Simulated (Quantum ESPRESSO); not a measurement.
## BaF2 (Frankdicksonite): pressure against volume, fitted and tested on a withheld row

System: BaF2 (Frankdicksonite), 1 Ba and 2 F in the cell, space group Fm-3m. From the study “BaF2 (Frankdicksonite): from Born charge to LO-TO splitting”.

Method: DFT PBE, scalar-relativistic, plane waves, PseudoDojo norm-conserving pseudopotentials (Quantum ESPRESSO 7.5). Settings shared by all rows: cutoff 92 Ry, 8×8×8 k-mesh, fixed occupations, SCF threshold 1.00e-12 Ry.

Each row is one run; the cell is scaled evenly and the fractional positions agree within 0.0002.

Computed values, one withheld (times on 4 MPI ranks of Arm Neoverse V2, shared host):

```csv
volume (Å³/atom),pressure (GPa),time
19.219,3.842,19 s
19.832,1.753,19 s
20.446,-0.005,20 s
21.059,?,17 s
21.673,-2.728,23 s
```

**Question.** Fit the rows given and predict the pressure at volume = 21.059 Å³/atom.

**Law.** The bulk modulus is B = −dP/d ln V, and it changes with volume, so the pressure is fitted as a parabola in u = ln(V/20.446). In symbols, P = c0 + c1 u + c2 u², with pressure in GPa.

**Fit.** Least squares on 4 rows gives c0 = -0.011331, c1 = -54.1704 and c2 = 129.985.

```csv
volume (Å³/atom),u,computed,fit,computed − fit
19.219,-0.061888,3.842,3.8390,0.0030
19.832,-0.03049,1.753,1.7612,-0.0082
20.446,0,-0.005,-0.0113,0.0063
21.673,0.05828,-2.728,-2.7269,-0.0011
```

At V = 20.446, where u = 0, the slope gives B = −dP/d ln V = 54.2 GPa. The fit crosses zero pressure at u = -2.1e-4, V = 20.44 Å³/atom.

**Prediction.** At volume = 21.059 Å³/atom, u = 0.029541, so the law predicts -1.4981 GPa. The computed value is -1.484 GPa, 0.0141 above the prediction (0.9 % of it). The row lies between fitted rows, so this is an interpolation.

[Host names and launcher messages were left out of these logs when they were recorded.]

[Logs are printed without paths, hosts, clocks, repeated set-up lines and the standing remarks that a program may print on its own settings, such as how far it seeks lower states.]

[Hosts, paths, dates, database ids (printed as entryN), source tags and the programs' standing remarks are cut or masked in the printed files.]
